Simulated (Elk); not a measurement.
# E(M) of VS2

Aim: the energy of VS2 as a function of its total spin moment.

Program: Elk 11.2.3 (patched build). Level of theory: PBEsol; all-electron APW+lo, Dirac cores, scalar-relativistic bands. Results are calculated unless marked as measured.

Report form: the programs' logs are mostly left out.

## Step 1: Set-up

It takes space group P-3m1 (No. 164, trigonal). Conventional cell: a = 3.270 Å, b = 3.270 Å, c = 5.933 Å, α = 90.00°, β = 90.00°, γ = 120.00°. V has 6 S at 2.36 Å nearest. S has 3 V at 2.36 Å nearest. Farther neighbours and most contacts between anions are not listed.

Coordinates:

```cif
data_structure
_symmetry_space_group_name_H-M 'P-3m1'
_symmetry_Int_Tables_number 164
_cell_length_a 3.2697
_cell_length_b 3.2697
_cell_length_c 5.9331
_cell_angle_alpha 90.000
_cell_angle_beta 90.000
_cell_angle_gamma 120.000
_cell_volume 54.93
loop_
_atom_site_label
_atom_site_type_symbol
_atom_site_symmetry_multiplicity
_atom_site_Wyckoff_symbol
_atom_site_fract_x
_atom_site_fract_y
_atom_site_fract_z
_atom_site_occupancy
V1 V 1 a 0.00000 0.00000 0.00000 1
S1 S 2 d 0.66667 0.33333 0.76062 1
```

The cell comes from a database of computed structures and need not be the stable phase.

## Step 2: Unconstrained state

The free run shows where the moment settles by itself and gives the state from which the held runs start.

The last three numbers of an atom's line are a seed field in its sphere. It points against the wanted moment and shrinks by the factor reducebf each loop.

File elk.in:

```
tasks
  0

xctype
  22

rgkmax
  7.0

nempty
  12

swidth
  0.003

reducebf
  0.6

epsengy
  1e-05

maxscl
  120

lmaxi
  2

mixtype
  3

mixsdb
  8

lmaxapw
  10

lmaxo
  8

spinpol
  .true.

sppath
  './'

avec
  6.17877179919 0.00000000000 0.00000000000
  -3.08938589969 5.35097334231 0.00000000000
  0.00000000000 0.00000000000 11.21188072305

atoms
  2
  'V.in'
  1
  0.0000000000 0.0000000000 0.0000000000   0.000000 0.000000 -0.150000
  'S.in'
  2
  0.6666666700 0.3333333300 0.7606233300   0.000000 0.000000 0.000000
  0.3333333300 0.6666666700 0.2393766700   0.000000 0.000000 0.000000

ngridk
  8 8 4
```

Launch:

```sh
OMP_NUM_THREADS=2 elk
```

Wall time 3.7 min (2 threads of Arm Neoverse V2, shared host); peak memory 0.18 GiB; 7.1 min of CPU time.

Spin moment in the muffin-tin sphere by atom:

```csv
atom,spin moment in the muffin-tin sphere (μB)
V1,0.485
S2,-0.018
S3,-0.018
```

Numbers from this step:

```yaml
density_of_states_at_the_fermi_level: 1.931 states/eV/cell
moment_between_the_spheres: 0.05826 μB
magnetization: 0.5070 μB
final_state: ferromagnetic
```

After 22 cycles the largest moment stands at 0.485 μB.

## Step 3: Moment fixed at 0.415 μB

Holding the total moment away from its free value maps the energy around and beyond the minimum.

A uniform field is adjusted until the total moment meets the target; the run goes on from the state before.

Changes to elk.in since step 2:

```diff
@@ -1,3 +1,3 @@
 tasks
-  0
+  1
 
@@ -42,2 +42,11 @@
 
+fsmtype
+  1
+
+momfix
+  0.000000 0.000000 0.415000
+
+taufsm
+  0.02
+
 sppath
@@ -54,3 +63,3 @@
   1
-  0.0000000000 0.0000000000 0.0000000000   0.000000 0.000000 -0.150000
+  0.0000000000 0.0000000000 0.0000000000   0.000000 0.000000 -0.000150
   'S.in'
```

Launch:

```sh
OMP_NUM_THREADS=2 elk
```

Run time: 4 min. Hardware: 2 threads; peak memory 0.16 GiB.

Numbers from this step:

* magnetization: 0.4150 μB

It lies 0.457 meV a cell above the free run.

## Step 4: Moment fixed at 0.277 μB

Changes to elk.in since step 3:

```diff
@@ -46,3 +46,3 @@
 momfix
-  0.000000 0.000000 0.415000
+  0.000000 0.000000 0.277000
```

Launch:

```sh
OMP_NUM_THREADS=2 elk
```

It took 4.3 min on 2 threads; peak memory 0.16 GiB; 8.4 min of CPU time.

Numbers from this step:

| Quantity | Value |
| --- | --- |
| magnetization | 0.2770 μB |

It lies 1.93 meV a cell above the free run.

## Step 5: Moment fixed at 1.107 μB

Changes to elk.in since step 4:

```diff
@@ -46,3 +46,3 @@
 momfix
-  0.000000 0.000000 0.277000
+  0.000000 0.000000 1.107000
```

Launch:

```sh
OMP_NUM_THREADS=2 elk
```

It took 4.9 min on 2 threads; peak memory 0.16 GiB; 9.5 min of CPU time.

This step gave:

```
magnetization : 1.107 μB
```

It lies 68.3 meV a cell above the free run.

## Step 6: E(M)

In all 9 moments were held (0, 0.138, 0.277, 0.415, 0.553, 0.692, 0.83, 0.969, 1.107 μB), each run going on from a saved state. The curve holds those that converged and the free run; sizes are given without sign.

Table of energy over the lowest by total spin moment:

```csv
total spin moment (μB a cell),energy over the lowest (meV a cell)
0.000,3.82
0.138,3.20
0.277,1.93
0.415,0.457
0.507,0
0.553,0.104
0.692,3.58
0.830,13.5
0.969,33.0
1.107,68.3
```

Slope dE/dM read from the holding field against total spin moment:

```csv
total spin moment (μB a cell),slope dE/dM read from the holding field (meV/μB)
0.000,-0.00836
0.138,-7.40
0.277,-11.8
0.415,-9.00
0.553,7.60
0.692,44.4
0.830,101
0.969,184
1.107,344
```

## Step 7: Outcome

| Property | Result |
| --- | --- |
| moment of the free run | 0.507 μB a cell |
| moment of the lowest point | 0.507 μB a cell |
| energy at zero total moment | 3.82 meV a cell over the lowest |

In words: The curve is lowest at 0.507 μB a cell and has risen by 68.3 meV at 1.11 μB. No other minimum shows on the points computed. The parallel moment gains 3.8 meV a cell against zero total moment. The field's energy is not in the curve. With a GGA and lmaxo under 10 this build's totals carry angular errors that reach some ten meV an atom in oxides, so smaller differences are in doubt.

[Logs and program files are shortened in this print: banners, set-up blocks, solver, clock and traceback lines can be left out without a mark of their own.]

[Logs are printed without paths, hosts, clocks, repeated set-up lines and the standing remarks that a program may print on its own settings, such as how far it seeks lower states.]

[Hosts, paths, dates, database ids (printed as entryN), source tags and the programs' standing remarks are cut or masked in the printed files.]

[Where a cell is said to come from a database of computed structures, the database is the Materials Project.]
